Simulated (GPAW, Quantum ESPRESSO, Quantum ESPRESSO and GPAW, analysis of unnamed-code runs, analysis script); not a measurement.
# Do two programs agree on Te_O in Li2O (Fm-3m)? (Quantum ESPRESSO and GPAW)

Aim: the levels of Te_O in Li2O (Fm-3m) from two independent programs, on the same model: a cell of 81 host atoms with 1 O taken out and 1 Te put in. One script applies the same correction to both.

Method: two programs on one cell, in Quantum ESPRESSO and GPAW.

## 1. Starting point

The cell holds 81 atoms: 54 Li, 26 O and 1 Te. Cell: a = 9.719 Å, b = 9.719 Å, c = 9.719 Å, α = 60.0°, β = 60.0°, γ = 60.0°. It derives from Li2O (space group Fm-3m). Nearest the centre at fractional (0.667, 0.333, 0.667): Te72 at 0.00 Å, Li31 at 1.98 Å, Li68 at 1.98 Å, Li44 at 1.98 Å, Li62 at 1.98 Å, Li58 at 1.98 Å, Li34 at 1.98 Å, Li40 at 1.98 Å.

Structure file:

```xyz
81
Lattice="0.0000 6.8726 6.8726 6.8726 0.0000 6.8726 6.8726 6.8726 0.0000" Properties=species:S:1:pos:R:3 pbc="T T T"
Li    3.4363    3.4363    3.4363
Li    1.1454    1.1454    1.1454
O     0.0000    0.0000    0.0000
Li    5.7272    5.7272    3.4363
Li    3.4363    3.4363    1.1454
O     2.2909    2.2909    0.0000
Li    8.0180    8.0180    3.4363
Li    5.7272    5.7272    1.1454
O     4.5817    4.5817    0.0000
Li    5.7272    3.4363    5.7272
Li    3.4363    1.1454    3.4363
O     2.2909    0.0000    2.2909
Li    8.0180    5.7272    5.7272
Li    5.7272    3.4363    3.4363
O     4.5817    2.2909    2.2909
Li   10.3089    8.0180    5.7272
Li    8.0180    5.7272    3.4363
O     6.8726    4.5817    2.2909
Li    8.0180    3.4363    8.0180
Li    5.7272    1.1454    5.7272
O     4.5817    0.0000    4.5817
Li   10.3089    5.7272    8.0180
Li    8.0180    3.4363    5.7272
O     6.8726    2.2909    4.5817
Li   12.5997    8.0180    8.0180
Li   10.3089    5.7272    5.7272
O     9.1634    4.5817    4.5817
Li    3.4363    5.7272    5.7272
Li    1.1454    3.4363    3.4363
O     0.0000    2.2909    2.2909
Li    5.7272    8.0180    5.7272
Li    3.4363    5.7272    3.4363
O     2.2909    4.5817    2.2909
Li    8.0180   10.3089    5.7272
Li    5.7272    8.0180    3.4363
O     4.5817    6.8726    2.2909
Li    5.7272    5.7272    8.0180
Li    3.4363    3.4363    5.7272
O     2.2909    2.2909    4.5817
Li    8.0180    8.0180    8.0180
Li    5.7272    5.7272    5.7272
O     4.5817    4.5817    4.5817
Li   10.3089   10.3089    8.0180
Li    8.0180    8.0180    5.7272
O     6.8726    6.8726    4.5817
Li    8.0180    5.7272   10.3089
Li    5.7272    3.4363    8.0180
O     4.5817    2.2909    6.8726
Li   10.3089    8.0180   10.3089
Li    8.0180    5.7272    8.0180
O     6.8726    4.5817    6.8726
Li   12.5997   10.3089   10.3089
Li   10.3089    8.0180    8.0180
O     9.1634    6.8726    6.8726
Li    3.4363    8.0180    8.0180
Li    1.1454    5.7272    5.7272
O     0.0000    4.5817    4.5817
Li    5.7272   10.3089    8.0180
Li    3.4363    8.0180    5.7272
O     2.2909    6.8726    4.5817
Li    8.0180   12.5997    8.0180
Li    5.7272   10.3089    5.7272
O     4.5817    9.1634    4.5817
Li    5.7272    8.0180   10.3089
Li    3.4363    5.7272    8.0180
O     2.2909    4.5817    6.8726
Li    8.0180   10.3089   10.3089
Li    5.7272    8.0180    8.0180
O     4.5817    6.8726    6.8726
Li   10.3089   12.5997   10.3089
Li    8.0180   10.3089    8.0180
Te    6.8726    9.1634    6.8726
Li    8.0180    8.0180   12.5997
Li    5.7272    5.7272   10.3089
O     4.5817    4.5817    9.1634
Li   10.3089   10.3089   12.5997
Li    8.0180    8.0180   10.3089
O     6.8726    6.8726    9.1634
Li   12.5997   12.5997   12.5997
Li   10.3089   10.3089   10.3089
O     9.1634    9.1634    9.1634
```

Screening for the image-charge correction: ε∞ = 2.94, ε0 = 7.43, from a response run on this crystal (DFPT, PBEsol, ph.x of Quantum ESPRESSO) at that run's own cell.

The cell's shortest repeat is 9.7 Å.

## 2. Quantum ESPRESSO: the charge states

Each charge needs its own total energy at its own relaxed structure. The first state starts from small random displacements of the atoms near the defect, and the others from the structure of a charge already relaxed. A uniform background keeps charged cells neutral.

Method: Quantum ESPRESSO plane-wave DFT, PBEsol, GBRV 1.5 PBEsol potentials. One state in full; the table below says how the others differ.

Input file pw.in:

```
&CONTROL
  calculation = 'relax'
  prefix = 'pwscf'
  outdir = './tmp'
  pseudo_dir = './pseudo'
  tprnfor = .true.
  disk_io = 'low'
  nstep = 70
  forc_conv_thr = 0.00078
  etot_conv_thr = 0.0001
/
&SYSTEM
  ibrav = 0
  nat = 81
  ntyp = 3
  ecutwfc = 40
  ecutrho = 324
  nbnd = 167
  occupations = 'fixed'
  nspin = 2
  starting_magnetization(1) = 0.1667
  starting_magnetization(2) = 0.0833
  starting_magnetization(3) = 0.0833
  tot_magnetization = 1
  tot_charge = -1
  nosym = .true.
/
&ELECTRONS
  conv_thr = 8d-08
  electron_maxstep = 100
  mixing_beta = 0.3
/
&IONS
  ion_dynamics = 'bfgs'
/
ATOMIC_SPECIES
Li     6.9400 li_pbesol_v1.4.uspp.F.UPF
O     15.9990 o_pbesol_v1.2.uspp.F.UPF
Te   127.6000 te_pbesol_v1.uspp.F.UPF
CELL_PARAMETERS angstrom
   0.0000000000    6.8725859232    6.8725859232
   6.8725859232    0.0000000000    6.8725859232
   6.8725859232    6.8725859232    0.0000000000
ATOMIC_POSITIONS crystal
Li     0.2491716054    0.2508713711    0.2490896672
Li     0.0838459849    0.0811053983    0.0845250181
[... 6 atom lines left out ...]
O      0.0095094961   -0.0093192838    0.6668541001
[... 21 atom lines left out ...]
Li     0.5681993280    0.2347468701    0.5672410151
[... 2 atom lines left out ...]
Li     0.5669263214    0.2356372295    0.9620216330
[... 5 atom lines left out ...]
Li     0.5671248569    0.6301418149    0.5678112158
[... 3 atom lines left out ...]
Li     0.3707505249    0.4321104595    0.7647977521
[... 12 atom lines left out ...]
O      0.6661236602   -0.0089805588    0.0096363339
Li     0.9629346565    0.2348468994    0.5678180042
[... 3 atom lines left out ...]
Li     0.7647910173    0.0380368592    0.7659599323
O      0.6665452611   -0.0094832552    0.6668850908
[... 4 atom lines left out ...]
Li     0.7657111029    0.4332752168    0.3697326049
[... 2 atom lines left out ...]
Li     0.7645794070    0.4323795050    0.7665310257
Te     0.6669323745    0.3341446981    0.6657787275
[... 8 atom lines left out ...]
O      0.6661867105    0.6766539667    0.6671918658
K_POINTS crystal
1
0.25 0.25 0.25 1.0
```

Input file pp_potential.in:

```
&INPUTPP
  prefix = 'pwscf'
  outdir = './tmp'
  filplot = 'potential.dat'
  plot_num = 11
/
&PLOT
  nfile = 1
  filepp(1) = 'potential.dat'
  iflag = 3
  output_format = 6
  fileout = 'potential.cube'
/
```

The run is started by

```sh
> OMP_NUM_THREADS=1 mpirun -n 4 pw.x -in pw.in > pw.out
> OMP_NUM_THREADS=1 mpirun -n 4 pp.x -in pp_potential.in > pp_potential.out
```

The log of the run:

```text
[shortened: banners, details of potentials and solvers, and blank lines are left out]
     Message from routine setup:
     the system is metallic, specify occupations
     one sub-group per band group will be used
     scalapack distributed-memory algorithm (size of sub-group:  2*  2 procs)
     bravais-lattice index     =            0
     lattice parameter (alat)  =      18.3668  a.u.
     unit-cell volume          =    4381.1400 (a.u.)^3
     number of atoms/cell      =           81
     number of atomic types    =            3
     number of electrons       =       325.00 (up: 163.00, down: 162.00)
     number of Kohn-Sham states=          167
     kinetic-energy cutoff     =      40.0000  Ry
     charge density cutoff     =     324.0000  Ry
     scf convergence threshold =      8.0E-08
     mixing beta               =       0.3000
     number of iterations used =            8  plain     mixing
     energy convergence thresh.=      1.0E-04
[...]
k = 0.1768 0.1768 0.1768 ( 18717 PWs)   bands (ev):
   -39.2476 -39.1916 -39.1719 -39.1712 -39.1376 -39.1327 -39.1323 -39.1267
[...]
highest occupied, lowest unoccupied level (ev):     8.3906    8.5440
!    total energy              =   -1646.44850587 Ry
     estimated scf accuracy    <          3.5E-10 Ry
[...]
total magnetization       =     1.00 Bohr mag/cell
     absolute magnetization    =     1.15 Bohr mag/cell
     convergence has been achieved in   9 iterations
     Forces acting on atoms (cartesian axes, Ry/au):
     atom    1 type  1   force =     0.00011832   -0.00006198    0.00002762
[...]
Total force =     0.002791     Total SCF correction =     0.000025
[...]
bfgs converged in   7 scf cycles and   6 bfgs steps
[...]
End of BFGS Geometry Optimization
     Final energy             =   -1646.4485058662 Ry
[...]
ATOMIC_POSITIONS (crystal)
Li               0.2490517492        0.2512393727        0.2492263127
[...]
JOB DONE.
```

Wall time 16 min (4 MPI ranks of Arm Neoverse V1, shared host); peak memory 1.9 GiB; 63 min of CPU time.

The runs, on 4 MPI ranks of Arm Neoverse V1, shared host:

```
charge  moment held (μB)                k-points   occupations        outcome  force calls  largest force component (eV/Å)    time
     0           no spin  one point at (¼, ¼, ¼)         fixed      converged           13                           0.019  13 min
    −1                 1  one point at (¼, ¼, ¼)         fixed      converged            7                           0.015  16 min
    +1                 1  one point at (¼, ¼, ¼)         fixed  not converged            -                               -  15 min
    +1                 1  one point at (¼, ¼, ¼)  0.01 eV wide      converged            9                           0.020  22 min
```

## 3. GPAW: the charge states

Each charge needs its own total energy at its own relaxed structure. GPAW starts from the structures that Quantum ESPRESSO relaxed in the same cell. A uniform background keeps charged cells neutral.

Method: GPAW plane-wave PAW DFT, PBEsol. One state in full; the table below says how the others differ.

Input file run.py:

```python
import numpy as np
from ase.io import read, write
from ase.parallel import parprint, world
from gpaw import GPAW, PW
from gpaw import setup_paths
from ase.optimize import BFGS

setup_paths.insert(0, '.')
atoms = read('structure.xyz')
magmoms = np.zeros(len(atoms))
magmoms[[71, 43, 67, 61, 57]] = 1 / 5
atoms.set_initial_magnetic_moments(magmoms)
calc = GPAW(mode=PW(550),
            xc='PBEsol',
            kpts=[[0.25, 0.25, 0.25]],
            charge=-1,
            occupations={'name': 'fermi-dirac', 'width': 0.001, 'fixmagmom': True},
            nbands=117,
            convergence={'density': 1e-05, 'forces': 0.001},
            maxiter=150,
            symmetry='off',
            txt='gpaw.txt')
atoms.calc = calc
opt = BFGS(atoms, trajectory='relax.traj', logfile='-')
done = opt.run(fmax=0.02, steps=80)
parprint('Converged:', done)
energy = atoms.get_potential_energy()
forces = atoms.get_forces()
parprint(f'Energy: {energy:.6f} eV, largest force {np.linalg.norm(forces, axis=1).max():.4f} eV/A')
calc.write('gs.gpw')
write('final.xyz', atoms)
parprint('Moments:', atoms.get_magnetic_moments().round(3))
for s in range(calc.get_number_of_spins()):
    parprint('Levels (eV), spin', s, calc.get_eigenvalues(kpt=0, spin=s)[-16:].round(3))
field = calc.get_electrostatic_potential()
if world.rank == 0:
    np.save('potential.npy', field)
field = calc.get_pseudo_density()
if world.rank == 0:
    np.save('density.npy', field)
field = calc.get_pseudo_density(spin=0) - calc.get_pseudo_density(spin=1)
if world.rank == 0:
    np.save('spin.npy', field)
```

Input file structure.xyz:

```xyz
81
Lattice="0.0 6.87258592309572 6.87258592309572 6.87258592309572 0.0 6.87258592309572 6.87258592309572 6.87258592309572 0.0" Properties=species:S:1:pos:R:3 pbc="T T T"
Li       3.43949342       3.42445879       3.43829372
Li       1.13656176       1.15944953       1.13294324
[... 6 atom lines left out ...]
O        4.52075329       4.64526609       0.00034201
[... 21 atom lines left out ...]
Li       5.50868449       7.79850541       5.51228257
[... 2 atom lines left out ...]
Li       8.23303968      10.51384208       5.51184469
[... 4 atom lines left out ...]
O        2.35570274       2.28728226       4.51841465
Li       8.23522025       7.79695632       8.23154247
[... 3 atom lines left out ...]
Li       8.23203594       7.80248199       5.51513148
[... 12 atom lines left out ...]
O        0.00457561       4.64229954       4.51880359
Li       5.51222292      10.52289356       8.23399552
[... 3 atom lines left out ...]
Li       5.52039916      10.52399234       5.51477883
[... 5 atom lines left out ...]
Li       5.51541940       7.80098072       8.24143137
[... 2 atom lines left out ...]
Li       8.24218161      10.52669873       8.23300769
Te       6.87255526       9.16001396       6.87827587
[... 8 atom lines left out ...]
O        9.23463653       9.15524435       9.23030001
```

The run is started by

```sh
> gpaw-setup -f PBEsol Li O Te
> OMP_NUM_THREADS=1 mpirun -n 4 gpaw python run.py > stdout
```

The log of the run:

```text
[shortened: banners, details of potentials and solvers, and blank lines are left out]
Input parameters:
  mode=PW(ecut=550.0),
  charge=-1,
  convergence={'density': 1e-05, 'forces': 0.001},
  kpts=KPoints(kpts=array([[0.25, 0.25, 0.25]])),
  maxiter=150,
  nbands=117,
  occupations=Occupations(name='fermi-dirac', width=0.001, fixmagmom=True),
  symmetry=Symmetry(point_group=False, time_reversal=False),
  xc=XC(name='PBEsol')
Atoms  # Å, Bohr magnetons
|    | symbol |         x |         y |         z |    initial magnetic moments |
|  0 |     Li |  3.439493 |  3.424459 |  3.438294 | ( 0.0000,  0.0000,  0.0000) |
[...]
Unit cell  # Å
| periodic |        x |        y |        z |  lengths |    angles |
|      yes | 0.000000 | 6.872586 | 6.872586 | 9.719304 | 60.000000 |
|      yes | 6.872586 | 0.000000 | 6.872586 | 9.719304 | 60.000000 |
|      yes | 6.872586 | 6.872586 | 0.000000 | 9.719304 | 60.000000 |
[...]
|  0.00253 |  0.01119 |  0.00086 |  # Li   0
[...]
SCF iterations
|iter     | |      energy | eigst |  dens |force |  magmom |
[...]
Converged in 9 steps
[...]
Energy contributions relative to reference atoms: (reference = -248450.986077)
Energy contributions:
  Kinetic:         540.279266
  Coulomb:        -457.521206
  Zero:              3.326487
  External:          0.000000
  Xc:             -467.133944
  Entropy:          -0.000000
[...]
Free energy:    -381.049398
  Extrapolated:   -381.049398
[...]
Total magnetic moment: (0.000000, 0.000000, 1.000000)
Local magnetic moments
|        x |        y |         z |
| 0.000000 | 0.000000 |  0.006317 |  # Li   0
[...]
Fermi levels: 6.885, 6.494
[...]
| band index |      eig [eV] | occ [0-1] |      eig [eV] | occ [0-1] |
|          0 |       -13.996 |     1.000 |       -13.997 |     1.000 |
[...]
Gap: 0.156 eV
[...]
Forces  # eV/Ang
|        x |        y |        z |
|  0.00313 |  0.00326 |  0.00089 |  # Li   0
[key lines of the parts left out:]
dipole moment: (-5.884806, -326.126471, -6.462650)  # |e|*Ang
```

The runs, on 4 MPI ranks of Arm Neoverse V1, shared host:

```
charge  moment held (μB)                k-points    occupations    outcome  force calls  largest force component (eV/Å)
     0           no spin  one point at (¼, ¼, ¼)  0.001 eV wide  converged            3                           0.015
    −1                 1  one point at (¼, ¼, ¼)  0.001 eV wide  converged            3                          0.0078
    +1                 1  one point at (¼, ¼, ¼)   0.01 eV wide  converged            3                          0.0099
```

## 4. Corrections

A charged cell interacts with its periodic copies and the background. The energy of a point charge, screened by the host's static dielectric constant, removes the leading part. The potential at far atoms (Gaussian weight of 0.7 Å), less the host's and less the model's, gives a shift, which enters times the charge. Each program has its own host run, band edges and elemental references.

Quantum ESPRESSO, by state, in eV:

```
charge  moment (μB)  energy over the host, electrons at the valence top  point-charge term  shift at far sites  its spread  correction
     0            0                                              84.412              0.000               0.217       0.139       0.000
    −1            1                                              90.079              0.323               0.345       0.162      -0.021
    +1            1                                              82.882              0.323               0.188       0.139       0.511
```

GPAW, by state, in eV:

```
charge  moment (μB)  energy over the host, electrons at the valence top  point-charge term  shift at far sites  its spread  correction
     0            0                                               9.271              0.000               0.219       0.138       0.000
    −1            1                                              14.923              0.323               0.344       0.164      -0.020
    +1            1                                               7.739              0.323               0.182       0.136       0.506
```

## 5. Side by side

Gap and levels in eV, each from its own valence top; in brackets without the correction:

```
         program    gap         (+1/0)         (0/−1)
Quantum ESPRESSO  4.891  1.019 (1.530)  5.646 (5.667)
            GPAW  4.871  1.027 (1.533)  5.632 (5.652)
```

Formation energies in eV, Fermi level at the valence top, the exchanged atoms taken from or given to their elements:

```
charge  Quantum ESPRESSO    GPAW  difference
    +1             6.610   6.604      -0.006
     0             7.628   7.631       0.003
    −1            13.274  13.262      -0.012
```

## 6. Results

| Item | Value |
| --- | --- |
| difference in the gap | 0.020 eV |
| largest difference in a level | 0.014 eV |
| largest difference in a formation energy | 0.012 eV |

**Reading.** The corrected levels differ by at most 0.014 eV, at (0/−1), the gaps by 0.020 eV and the formation energies by 0.012 eV. Quantum ESPRESSO gives (+1/0) at 1.02 eV above the valence top, in a gap of 4.89 eV (charges −1 to +1 were run). GPAW gives (+1/0) at 1.03 eV above the valence top, in a gap of 4.87 eV (charges −1 to +1 were run). From the first structures the second relaxations gained under 0.001 eV. The remarks that follow take the numbers of Quantum ESPRESSO. Of the steps between neighbouring charges, (0/−1) (5.65 eV) lies outside the gap. Where such a step puts a carrier into a host band, it costs more at these k-points than at the band edge (no band-filling term is applied), and its value means little; where the carrier stays bound, the too small gap or a large relaxation puts the step outside. At charge −1 the highest filled level, taken at these k-points, reaches the height of the host's conduction bottom or passes it, so a bound state there is at best a resonance with the band. The potential shift scatters over the far sites; times the charge that is up to 0.16 eV, a measure of how far the corrections hold. The foreign element is taken from its own standard phase; compounds that it forms with the host's elements would lower its chemical potential, for oxides and fluorides by several eV, and raise these energies as much. The elemental reference is the O2 molecule, taken at 0 K, with no correction of the binding and no zero-point energy. Core time for the states listed: 4.4 h with Quantum ESPRESSO, the first from displaced ideal sites and the others chained to it, on shared hosts. Agreement tests the programs, not the model: both share the functional, the cell, the sampling and the correction. What this leaves open: one k-point off the zone centre stands for the whole zone; PBEsol makes the gap too small and tends to spread out bound carriers; spin–orbit coupling, which can matter with heavy atoms, is left out.

[Logs are printed without paths, hosts, clocks, repeated set-up lines and the standing remarks that a program may print on its own settings, such as how far it seeks lower states.]

[Hosts, paths, dates, database ids (printed as entryN), source tags and the programs' standing remarks are cut or masked in the printed files.]

[Where a table of states has a column of steps, it counts the stored structures, which are thinned; the runs took as many ionic steps or more.]

[For some hosts the program warned that the k-mesh of the response run may be too coarse for force constants and the static dielectric constant; such warnings are not shown here.]

[This study's Quantum ESPRESSO runs used version 7.5.]
